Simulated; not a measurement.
## Generalised stacking fault on (110) of BePd (80 atoms): a reference run and its variants

The cell holds 80 atoms: 40 Be and 40 Pd. Cell: a = 5.626 Å, b = 7.956 Å, c = 19.958 Å, α = 90.0°, β = 85.3°, γ = 90.0°. It derives from BePd (CsCl-type). CsCl-type BePd (a = 2.813 Å), cell with z along [110], 2 x 2 x 5 periods; the third cell vector is tilted by 0.583 of [001] and lengthened by 0 Å, so the cell holds one fault; displaced by a Gaussian of 0.01 Å.

Geometry: as in the input.

Reference run: Kohn-Sham DFT, PBE, PAW (set soft_2), plane waves, cutoff 420 eV, k-mesh 4×3×1, fermi-dirac smearing of 0.1 eV.

| Quantity | Value |
| --- | --- |
| r.m.s. force component | 0.5205 eV/Å |
| pressure | 5.148 GPa |
| spacing of highest filled and lowest empty level | 0.0035 eV |
| SCF cycles | 8 |
| time | 3.6 min on 4 threads of Arm Neoverse V2, shared host |

**Question.** The same geometry is run again with each of these changes. How far do the results move, and how long does each run take?
- Γ point alone
- cutoff 600 eV
- dispersion D3(BJ)+ATM
- support functions low

Each row is set against the plane-wave reference (Kohn-Sham DFT, PBE, PAW (set soft_2), plane waves; r.m.s. force component 0.520 eV/Å). Energies are set beside the reference only for runs with its functional, potentials and electron count. The program adds a Pulay correction for the finite basis to its stress, so pressure follows the cutoff otherwise than in a code without one. Times are for 4 threads of Arm Neoverse V2, shared host. The reference's time includes the DOS and grids, which some other runs skip.

```csv
run,"Δ force, r.m.s. (meV/Å)",share of r.m.s. force (%),Δ energy (meV/atom),Δ pressure (GPa),cycles,time,host memory (GiB)
reference,-,-,-,-,8,3.6 min,4.8
Γ point alone,177,33.9,271,3.02,9,15 s,1.4
cutoff 600 eV,0.158,0.0304,-1.44,-0.018,8,5.6 min,5.6
dispersion D3(BJ)+ATM,0.606,0.116,-,-5.79,8,3.4 min,4.8
support functions low,0.667,0.128,-1.61,0.0255,14,3.6 min,2.9
```

The change to dispersion D3(BJ)+ATM moves the forces by 0.61 meV/Å r.m.s. (0.12 %). Among numerical settings the force difference runs from 0.16 meV/Å (cutoff 600 eV) to 177 meV/Å (Γ point alone). Differences between support functions and plane waves include what basis error the plane-wave run still has. The cell is under 6 Å thick along one periodic direction, so every atom has periodic images of itself close by, which move with it.

[Logs are printed without paths, hosts, clocks, repeated set-up lines and the standing remarks that a program may print on its own settings, such as how far it seeks lower states.]

[Hosts, paths, dates, database ids (printed as entryN), source tags and the programs' standing remarks are cut or masked in the printed files.]
